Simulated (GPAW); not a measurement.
# Optical spectrum of GaP, level by level

How far do the settings move the optical read-outs of GaP?

Calculated with GPAW 26.7.0; DFT, LDA, plane-wave PAW (GPAW data sets), scalar-relativistic, RPA, optical limit.

This is a report of a sequence of runs, with most program output left out.

### 1. The structure

It takes space group F-43m (No. 216, cubic). Conventional cell: a = 5.451 Å, b = 5.451 Å, c = 5.451 Å, α = 90.00°, β = 90.00°, γ = 90.00°. Nearest to Ga lie 4 P at 2.36 Å. Nearest to P lie 4 Ga at 2.36 Å. Farther neighbours are not listed.

As a file:

```cif
data_structure
_symmetry_space_group_name_H-M 'P 1'
_symmetry_Int_Tables_number 1
_cell_length_a 3.8541
_cell_length_b 3.8541
_cell_length_c 3.8541
_cell_angle_alpha 60.000
_cell_angle_beta 60.000
_cell_angle_gamma 60.000
_cell_volume 40.48
loop_
_atom_site_label
_atom_site_type_symbol
_atom_site_fract_x
_atom_site_fract_y
_atom_site_fract_z
_atom_site_occupancy
Ga1 Ga 0.00000 0.00000 0.00000 1
P2 P 0.75000 0.75000 0.75000 1
```

### 2. Ground state

First the ground state: is it a metal or has it a gap?

This step: DFT, LDA, plane-wave PAW (GPAW data sets), scalar-relativistic, ground state (GPAW 26.7.0).

Contents of gs.py:

```python
from ase import Atoms
from ase.dft.bandgap import bandgap
from gpaw import GPAW, PW, FermiDirac

atoms = Atoms(['Ga', 'P'],
              cell=[[0.000000000000, 2.725250000000, 2.725250000000],
                    [2.725250000000, 0.000000000000, 2.725250000000],
                    [2.725250000000, 2.725250000000, 0.000000000000]],
              scaled_positions=[[0.000000000000, 0.000000000000, 0.000000000000],
                                [0.750000000000, 0.750000000000, 0.750000000000]],
              pbc=[True, True, True])
atoms.calc = GPAW(mode=PW(500), xc='LDA', kpts={'size': (7, 7, 7), 'gamma': True},
                  occupations=FermiDirac(0.05), maxiter=150, txt='gs.txt')
print('energy (eV)', atoms.get_potential_energy())
print('Fermi level (eV)', atoms.calc.get_fermi_level())
print('valence electrons', atoms.calc.get_number_of_electrons())
print('gap (eV)', bandgap(atoms.calc, output=None)[0])
print('direct gap (eV)', bandgap(atoms.calc, direct=True, output=None)[0])
atoms.calc.write('gs.gpw')
```

Started as:

```sh
> OMP_NUM_THREADS=1 python gs.py
```

Run time: 3.6 s. Hardware: 1 thread of Arm Neoverse V1, shared host; peak memory 0.12 GiB.

Read-outs, printed or worked out from the files:

```
energy                 : -10.36 eV
Fermi energy           : 5.424 eV
gap on the k-mesh      : 1.461 eV
direct gap on the mesh : 1.686 eV
electrons              : 8
```

There is a gap, 1.46 eV on this mesh (points off the mesh can give less), so no carriers' term is needed.

### 3. Bands for the response

At the fixed density, many empty bands are solved on the mesh of the response, since the spectrum sums over them.

This step: DFT, LDA, plane-wave PAW (GPAW data sets), scalar-relativistic, bands at fixed density (GPAW 26.7.0).

Contents of nscf.py:

```python
from ase.dft.bandgap import bandgap
from gpaw import GPAW, FermiDirac

calc = GPAW('gs.gpw').fixed_density(kpts={'size': (16, 16, 16), 'gamma': True}, nbands=32, convergence={'bands': 26},
                                    occupations=FermiDirac(0.001), txt='nscf.txt')
print('gap (eV)', bandgap(calc, output=None)[0])
print('direct gap (eV)', bandgap(calc, direct=True, output=None)[0])
print('top band over the Fermi level (eV)', min(calc.get_eigenvalues(kpt=k)[25] for k in range(len(calc.get_ibz_k_points()))) - calc.get_fermi_level())
calc.write('full.gpw', mode='all')
```

Started as:

```sh
> OMP_NUM_THREADS=1 python nscf.py
```

Run time: 53 s. Hardware: 1 thread; peak memory 0.24 GiB.

This step gave:

* gap on the k-mesh: 1.462 eV

### 4. Dielectric function, RPA

Local fields let the induced charge screen the field inside the cell, which as a rule lowers ε, most along directions where the density is uneven.

This step: DFT, LDA, plane-wave PAW (GPAW data sets), scalar-relativistic, RPA, optical limit (GPAW 26.7.0).

Contents of df.py:

```python
from gpaw.response.df import DielectricFunction

df = DielectricFunction('full.gpw', frequencies={'type': 'nonlinear', 'domega0': 0.03, 'omega2': 8},
                        ecut=50,
                        eta=0.1,
                        nbands=26,
                        txt='df.txt')
for direction in ['x']:
    df.get_dielectric_function(xc='RPA', direction=direction, filename=f'df_{direction}.csv')
```

Started as:

```sh
> OMP_NUM_THREADS=1 python df.py
```

The job ended after 6.8 s (1 thread; peak memory 0.22 GiB).

Numbers from this step:

```
electronic dielectric constant ε∞, mean over x, y and z (by symmetry where fewer were run) : 10.24
main peak of Im epsilon, first axis                                                        : 4.380 eV
centre of weight of the strongest loss peak in the window                                  : 17.13 eV
```

The Im ε, E ∥ x has structure finer than the step of the table below, so its rows give means over 0.5 eV, whole bins alone (the curve runs from 0 to 19.9 eV). Peaks (eV: height): 4.38: 28.6, 4.79: 22.8, 5.82: 11.4.

Values under the direct gap are tails of Lorentzian lines. Im ε, E ∥ x against photon energy; means over each step:

| photon energy (eV) | Im ε, E ∥ x |
| --- | --- |
| 0.5 | 0.0655 |
| 1.0 | 0.158 |
| 1.5 | 0.494 |
| 2.0 | 1.43 |
| 2.5 | 5.20 |
| 3.0 | 10.4 |
| 3.5 | 12.3 |
| 4.0 | 14.7 |
| 4.5 | 22.5 |
| 5.0 | 14.1 |
| 5.5 | 8.72 |
| 6.0 | 9.69 |
| 6.5 | 5.55 |
| 7.0 | 4.34 |
| 7.5 | 3.71 |
| 8.0 | 2.26 |
| 8.5 | 2.40 |
| 9.0 | 2.18 |
| 9.5 | 1.67 |
| 10.0 | 1.65 |
| 10.5 | 1.31 |
| 11.0 | 1.12 |
| 11.5 | 0.917 |
| 12.0 | 0.773 |
| 12.5 | 0.658 |
| 13.0 | 0.582 |
| 13.5 | 0.495 |
| 14.0 | 0.464 |
| 14.5 | 0.405 |
| 15.0 | 0.373 |
| 15.5 | 0.326 |
| 16.0 | 0.302 |
| 16.5 | 0.311 |
| 17.0 | 0.287 |
| 17.5 | 0.294 |
| 18.0 | 0.260 |
| 18.5 | 0.239 |
| 19.0 | 0.188 |
| 19.5 | 0.155 |

### 5. Long-range kernel, α = 0.5 with scissors of 1.5 eV

The long-range kernel −α/q² adds an attraction of electron and hole with one typed parameter; it suits continuum excitons, not bound series.

This step: DFT, LDA, plane-wave PAW (GPAW data sets), scalar-relativistic, linear-response TDDFT with the long-range kernel, α = 0.5, optical limit (GPAW 26.7.0).

Edit df.py of step 4 so:

```diff
@@ -6,4 +6,5 @@
                         nbands=26,
+                        eshift=1.5,
                         txt='df.txt')
 for direction in ['x']:
-    df.get_dielectric_function(xc='RPA', direction=direction, filename=f'df_{direction}.csv')
+    df.get_dielectric_function(xc='LR0.5', direction=direction, filename=f'df_{direction}.csv')
```

Started as:

```sh
> OMP_NUM_THREADS=1 python df.py
```

The job ended after 6.9 s (1 thread; peak memory 0.22 GiB).

This step gave:

* electronic dielectric constant ε∞, mean over x, y and z (by symmetry where fewer were run): 10.50
* main peak of Im epsilon, first axis: 4.125 eV

The Im ε has structure finer than the step of the table below, so its rows give means over 0.5 eV, whole bins alone (the curve runs from 0 to 19.9 eV). Peaks (eV: height): base run 4.38: 28.6, 4.79: 22.8, 5.82: 11.4; long-range kernel, α = 0.5 with scissors of 1.5 eV 4.11: 37.4.

The runs together. Table of Im ε by photon energy; means over each step:

| photon energy (eV) | base run | long-range kernel, α = 0.5 with scissors of 1.5 eV |
| --- | --- | --- |
| 0.5 | 0.0655 | 0.0418 |
| 1.0 | 0.158 | 0.0906 |
| 1.5 | 0.494 | 0.157 |
| 2.0 | 1.43 | 0.262 |
| 2.5 | 5.20 | 0.477 |
| 3.0 | 10.4 | 1.50 |
| 3.5 | 12.3 | 5.52 |
| 4.0 | 14.7 | 24.9 |
| 4.5 | 22.5 | 24.8 |
| 5.0 | 14.1 | 20.8 |
| 5.5 | 8.72 | 21.8 |
| 6.0 | 9.69 | 13.0 |
| 6.5 | 5.55 | 6.54 |
| 7.0 | 4.34 | 6.14 |
| 7.5 | 3.71 | 5.81 |
| 8.0 | 2.26 | 3.39 |
| 8.5 | 2.40 | 3.02 |
| 9.0 | 2.18 | 2.57 |
| 9.5 | 1.67 | 1.68 |
| 10.0 | 1.65 | 1.89 |
| 10.5 | 1.31 | 1.73 |
| 11.0 | 1.12 | 1.35 |
| 11.5 | 0.917 | 1.37 |
| 12.0 | 0.773 | 1.09 |
| 12.5 | 0.658 | 0.942 |
| 13.0 | 0.582 | 0.788 |
| 13.5 | 0.495 | 0.674 |
| 14.0 | 0.464 | 0.581 |
| 14.5 | 0.405 | 0.521 |
| 15.0 | 0.373 | 0.450 |
| 15.5 | 0.326 | 0.426 |
| 16.0 | 0.302 | 0.375 |
| 16.5 | 0.311 | 0.349 |
| 17.0 | 0.287 | 0.307 |
| 17.5 | 0.294 | 0.288 |
| 18.0 | 0.260 | 0.298 |
| 18.5 | 0.239 | 0.276 |
| 19.0 | 0.188 | 0.282 |
| 19.5 | 0.155 | 0.250 |

ε∞ goes from 10.2 to 10.5 and the main peak goes from 4.38 to 4.12 eV, at about the same cost with the bands' step included (this step alone took 6.9 s, against 6.8 s). Kernel and scissors change together here, so their effects are mixed.

### 6. Local-field cutoff, 15 eV

Local fields come from the short-wavelength part of the response; the cutoff sets how many plane waves describe it.

This step: DFT, LDA, plane-wave PAW (GPAW data sets), scalar-relativistic, RPA, optical limit (GPAW 26.7.0).

Contents of df.py:

```python
from gpaw.response.df import DielectricFunction

df = DielectricFunction('full.gpw', frequencies={'type': 'nonlinear', 'domega0': 0.03, 'omega2': 8},
                        ecut=15,
                        eta=0.1,
                        nbands=26,
                        txt='df.txt')
for direction in ['x']:
    df.get_dielectric_function(xc='RPA', direction=direction, filename=f'df_{direction}.csv')
```

Started as:

```sh
> OMP_NUM_THREADS=1 python df.py
```

Wall time 6.7 s (1 thread); peak memory 0.2 GiB.

Numbers from this step:

- electronic dielectric constant ε∞, mean over x, y and z (by symmetry where fewer were run): 11.20
- main peak of Im epsilon, first axis: 4.352 eV
- centre of weight of the strongest loss peak in the window: 17.42 eV

The local-field cutoff is low, so local fields may not be converged.

The Im ε has structure finer than the step of the table below, so its rows give means over 0.5 eV, whole bins alone (the curve runs from 0 to 19.9 eV). Peaks (eV: height): base run 4.38: 28.6, 4.79: 22.8, 5.82: 11.4; local-field cutoff, 15 eV 4.33: 34.0, 4.75: 25.3, 5.77: 13.8.

The runs together. Table of Im ε by photon energy; means over each step:

| photon energy (eV) | base run | local-field cutoff, 15 eV |
| --- | --- | --- |
| 0.5 | 0.0655 | 0.0717 |
| 1.0 | 0.158 | 0.172 |
| 1.5 | 0.494 | 0.514 |
| 2.0 | 1.43 | 1.47 |
| 2.5 | 5.20 | 5.49 |
| 3.0 | 10.4 | 11.0 |
| 3.5 | 12.3 | 13.4 |
| 4.0 | 14.7 | 18.6 |
| 4.5 | 22.5 | 26.3 |
| 5.0 | 14.1 | 14.7 |
| 5.5 | 8.72 | 10.8 |
| 6.0 | 9.69 | 10.6 |
| 6.5 | 5.55 | 5.59 |
| 7.0 | 4.34 | 4.61 |
| 7.5 | 3.71 | 3.61 |
| 8.0 | 2.26 | 2.38 |
| 8.5 | 2.40 | 2.65 |
| 9.0 | 2.18 | 2.12 |
| 9.5 | 1.67 | 1.57 |
| 10.0 | 1.65 | 1.55 |
| 10.5 | 1.31 | 1.10 |
| 11.0 | 1.12 | 0.924 |
| 11.5 | 0.917 | 0.762 |
| 12.0 | 0.773 | 0.632 |
| 12.5 | 0.658 | 0.542 |
| 13.0 | 0.582 | 0.467 |
| 13.5 | 0.495 | 0.405 |
| 14.0 | 0.464 | 0.350 |
| 14.5 | 0.405 | 0.304 |
| 15.0 | 0.373 | 0.267 |
| 15.5 | 0.326 | 0.231 |
| 16.0 | 0.302 | 0.225 |
| 16.5 | 0.311 | 0.200 |
| 17.0 | 0.287 | 0.158 |
| 17.5 | 0.294 | 0.154 |
| 18.0 | 0.260 | 0.125 |
| 18.5 | 0.239 | 0.103 |
| 19.0 | 0.188 | 0.0781 |
| 19.5 | 0.155 | 0.0777 |

ε∞ goes from 10.2 to 11.2, the main peak goes from 4.38 to 4.35 eV and the centre of weight of the strongest loss peak goes from 17.1 to 17.4 eV, at about the same cost with the bands' step included (this step alone took 6.7 s, against 6.8 s).

### 7. Another setting tried

In this try the input is made faulty on purpose, to show what that does.

Edit df.py of step 6 so:

```diff
@@ -3,3 +3,3 @@
 df = DielectricFunction('full.gpw', frequencies={'type': 'nonlinear', 'domega0': 0.03, 'omega2': 8},
-                        ecut=15,
+                        ecut=1,
                         eta=0.1,
```

Started as:

```sh
> OMP_NUM_THREADS=1 python df.py
```

It took 6.7 s on 1 thread; peak memory 0.2 GiB.

The run finished. A setting was moved off its sound value on purpose, so it serves as a test and not as the result.

The fault put into the input: a local-field cutoff so low that hardly any G vector is left.

The cure is to go back to the base run's input.

ε∞ goes from 10.2 to 11.2, the main peak goes from 4.38 to 4.35 eV and the centre of weight of the strongest loss peak goes from 17.1 to 17.4 eV, at about the same cost with the bands' step included (this step alone took 6.7 s, against 6.8 s).

The Im ε has structure finer than the step of the table below, so its rows give means over 0.5 eV, whole bins alone (the curve runs from 0 to 19.9 eV). Peaks (eV: height): sound run 4.38: 28.6, 4.79: 22.8, 5.82: 11.4; this run 4.33: 34.0, 4.75: 25.3, 5.77: 13.8.

The runs together. Im ε against photon energy; means over each step:

| photon energy (eV) | sound run | this run |
| --- | --- | --- |
| 0.5 | 0.0655 | 0.0717 |
| 1.0 | 0.158 | 0.172 |
| 1.5 | 0.494 | 0.514 |
| 2.0 | 1.43 | 1.47 |
| 2.5 | 5.20 | 5.49 |
| 3.0 | 10.4 | 11.0 |
| 3.5 | 12.3 | 13.4 |
| 4.0 | 14.7 | 18.6 |
| 4.5 | 22.5 | 26.3 |
| 5.0 | 14.1 | 14.7 |
| 5.5 | 8.72 | 10.8 |
| 6.0 | 9.69 | 10.6 |
| 6.5 | 5.55 | 5.59 |
| 7.0 | 4.34 | 4.61 |
| 7.5 | 3.71 | 3.61 |
| 8.0 | 2.26 | 2.38 |
| 8.5 | 2.40 | 2.65 |
| 9.0 | 2.18 | 2.12 |
| 9.5 | 1.67 | 1.57 |
| 10.0 | 1.65 | 1.55 |
| 10.5 | 1.31 | 1.10 |
| 11.0 | 1.12 | 0.924 |
| 11.5 | 0.917 | 0.762 |
| 12.0 | 0.773 | 0.632 |
| 12.5 | 0.658 | 0.542 |
| 13.0 | 0.582 | 0.467 |
| 13.5 | 0.495 | 0.405 |
| 14.0 | 0.464 | 0.350 |
| 14.5 | 0.405 | 0.304 |
| 15.0 | 0.373 | 0.267 |
| 15.5 | 0.326 | 0.231 |
| 16.0 | 0.302 | 0.225 |
| 16.5 | 0.311 | 0.200 |
| 17.0 | 0.287 | 0.158 |
| 17.5 | 0.294 | 0.154 |
| 18.0 | 0.260 | 0.125 |
| 18.5 | 0.239 | 0.103 |
| 19.0 | 0.188 | 0.0781 |
| 19.5 | 0.155 | 0.0777 |

### 8. Tetrahedron sum

Another way to do the sum over the zone.

Edit df.py of step 7 so:

```diff
@@ -3,5 +3,6 @@
 df = DielectricFunction('full.gpw', frequencies={'type': 'nonlinear', 'domega0': 0.03, 'omega2': 8},
-                        ecut=1,
+                        ecut=50,
                         eta=0.1,
                         nbands=26,
+                        integrationmode='tetrahedron integration',
                         txt='df.txt')
```

Started as:

```sh
> OMP_NUM_THREADS=1 python df.py
```

The job ended after 11 s (1 thread; peak memory 0.23 GiB).

Numbers from this step:

```
electronic dielectric constant ε∞, mean over x, y and z (by symmetry where fewer were run) : 10.12
main peak of Im epsilon, first axis                                                        : 4.470 eV
centre of weight of the strongest loss peak in the window                                  : 17.28 eV
```

The tetrahedron sum gives smoother curves; where it departs from the point sum, at least one of the two isn't converged on this mesh.

The Im ε has structure finer than the step of the table below, so its rows give means over 1 eV, whole bins alone (the curve runs from 0 to 19.9 eV). Peaks (eV: height): base run 4.4: 28.6, 4.8: 22.8, 5.8: 11.4; tetrahedron sum 4.5: 24.7.

The runs together. Table of Im ε by photon energy; means over each step:

| photon energy (eV) | base run | tetrahedron sum |
| --- | --- | --- |
| 1 | 0.176 | 0.147 |
| 2 | 1.63 | 1.26 |
| 3 | 10.0 | 9.55 |
| 4 | 17.0 | 16.6 |
| 5 | 13.9 | 15.1 |
| 6 | 8.79 | 8.58 |
| 7 | 4.35 | 4.73 |
| 8 | 2.56 | 2.70 |
| 9 | 2.14 | 2.15 |
| 10 | 1.57 | 1.58 |
| 11 | 1.09 | 1.14 |
| 12 | 0.781 | 0.786 |
| 13 | 0.571 | 0.579 |
| 14 | 0.462 | 0.473 |
| 15 | 0.371 | 0.372 |
| 16 | 0.303 | 0.300 |
| 17 | 0.296 | 0.304 |
| 18 | 0.263 | 0.274 |
| 19 | 0.195 | 0.188 |

ε∞ goes from 10.2 to 10.1, the main peak goes from 4.38 to 4.47 eV and the centre of weight of the strongest loss peak goes from 17.1 to 17.3 eV, at about the same cost with the bands' step included (this step alone took 11 s, against 6.8 s).

### 9. Broadening, 0.02 eV

Only the lines' width or shape changes, not the transitions.

Edit df.py of step 8 so:

```diff
@@ -4,5 +4,4 @@
                         ecut=50,
-                        eta=0.1,
+                        eta=0.02,
                         nbands=26,
-                        integrationmode='tetrahedron integration',
                         txt='df.txt')
```

Started as:

```sh
> OMP_NUM_THREADS=1 python df.py
```

Wall time 7 s (1 thread); peak memory 0.22 GiB.

Numbers from this step:

```
electronic dielectric constant ε∞, mean over x, y and z (by symmetry where fewer were run) : 10.25
```

The sum runs over mesh points 0.12 Å⁻¹ apart with no interpolation, so peaks are partly noise of the mesh and static values carry its error.

The Im ε has structure finer than the step of the table below, so its rows give means over 0.5 eV, whole bins alone (the curve runs from 0 to 19.9 eV). Peaks (eV: height): base run 4.38: 28.6, 4.79: 22.8, 5.82: 11.4; broadening, 0.02 eV 2.70: 18.2, 3.30: 15.9, 4.38: 46.9, 4.79: 39.8, 5.77: 14.9.

The runs together. The Im ε by photon energy; means over each step:

| photon energy (eV) | base run | broadening, 0.02 eV |
| --- | --- | --- |
| 0.5 | 0.0655 | 0.0131 |
| 1.0 | 0.158 | 0.0318 |
| 1.5 | 0.494 | 0.318 |
| 2.0 | 1.43 | 1.05 |
| 2.5 | 5.20 | 5.16 |
| 3.0 | 10.4 | 10.6 |
| 3.5 | 12.3 | 12.8 |
| 4.0 | 14.7 | 13.5 |
| 4.5 | 22.5 | 25.0 |
| 5.0 | 14.1 | 15.0 |
| 5.5 | 8.72 | 8.18 |
| 6.0 | 9.69 | 10.5 |
| 6.5 | 5.55 | 5.27 |
| 7.0 | 4.34 | 4.28 |
| 7.5 | 3.71 | 3.72 |
| 8.0 | 2.26 | 1.99 |
| 8.5 | 2.40 | 2.41 |
| 9.0 | 2.18 | 2.14 |
| 9.5 | 1.67 | 1.58 |
| 10.0 | 1.65 | 1.67 |
| 10.5 | 1.31 | 1.25 |
| 11.0 | 1.12 | 1.11 |
| 11.5 | 0.917 | 0.882 |
| 12.0 | 0.773 | 0.744 |
| 12.5 | 0.658 | 0.632 |
| 13.0 | 0.582 | 0.566 |
| 13.5 | 0.495 | 0.466 |
| 14.0 | 0.464 | 0.451 |
| 14.5 | 0.405 | 0.388 |
| 15.0 | 0.373 | 0.361 |
| 15.5 | 0.326 | 0.308 |
| 16.0 | 0.302 | 0.290 |
| 16.5 | 0.311 | 0.308 |
| 17.0 | 0.287 | 0.274 |
| 17.5 | 0.294 | 0.296 |
| 18.0 | 0.260 | 0.253 |
| 18.5 | 0.239 | 0.238 |
| 19.0 | 0.188 | 0.177 |
| 19.5 | 0.155 | 0.145 |

ε∞ stays at 10.2, at about the same cost with the bands' step included (this step alone took 7 s, against 6.8 s).

### 10. Runs side by side

Missteps, static runs and runs along another axis are left out of this table.

Times include the step that made the bands; memory is that of the last step alone.

Times are for 1 thread of Arm Neoverse V1, shared host. The series side by side:

| no. | run | electronic dielectric constant ε∞, mean over x, y and z (by symmetry where fewer were run) | time | memory (GiB) |
| --- | --- | --- | --- | --- |
| 1 | dielectric function, RPA | 10.24 | 60 s | 0.22 |
| 2 | long-range kernel, α = 0.5 with scissors of 1.5 eV | 10.50 | 60 s | 0.22 |
| 3 | local-field cutoff, 15 eV | 11.20 | 60 s | 0.2 |
| 4 | tetrahedron sum | 10.12 | 64 s | 0.23 |
| 5 | broadening, 0.02 eV (k not converged) | 10.25 | 60 s | 0.22 |

### 11. Results

```json
{"electronic dielectric constant ε∞, mean over x, y and z (by symmetry where fewer were run) (RPA)": "10.2", "main peak of Im epsilon, first axis": "4.38 eV", "centre of weight of the strongest loss peak in the window, first axis": "17.1 eV"}
```

ε∞, missteps apart, moves most in “local-field cutoff, 15 eV” (+9 %), “long-range kernel, α = 0.5 with scissors of 1.5 eV” (+3 %) and “tetrahedron sum” (-1 %). It changes by under 1 % in “broadening, 0.02 eV”. On the mesh the gap is 1.46 eV and the least direct gap 1.69 eV, so on this mesh the band edges lie at different points. Across the runs of step 10 the electronic dielectric constant ε∞, mean over x, y and z (by symmetry where fewer were run) runs from 10.1 (tetrahedron sum) to 11.2 (local-field cutoff, 15 eV). In the base spectrum excitons and phonon-assisted transitions are missing; LDA gaps are as a rule too small, which pulls the onset down and ε∞ up. Long-range and bootstrap kernels model the attraction of electron and hole only roughly. The sum runs over mesh points, so small or evenly spaced maxima can still be ripples of the mesh.

[Machine, clock and banner lines and Python warnings are left out of the logs.]

[Logs are printed without paths, hosts, clocks, repeated set-up lines and the standing remarks that a program may print on its own settings, such as how far it seeks lower states.]

[Hosts, paths, dates, database ids (printed as entryN), source tags and the programs' standing remarks are cut or masked in the printed files.]
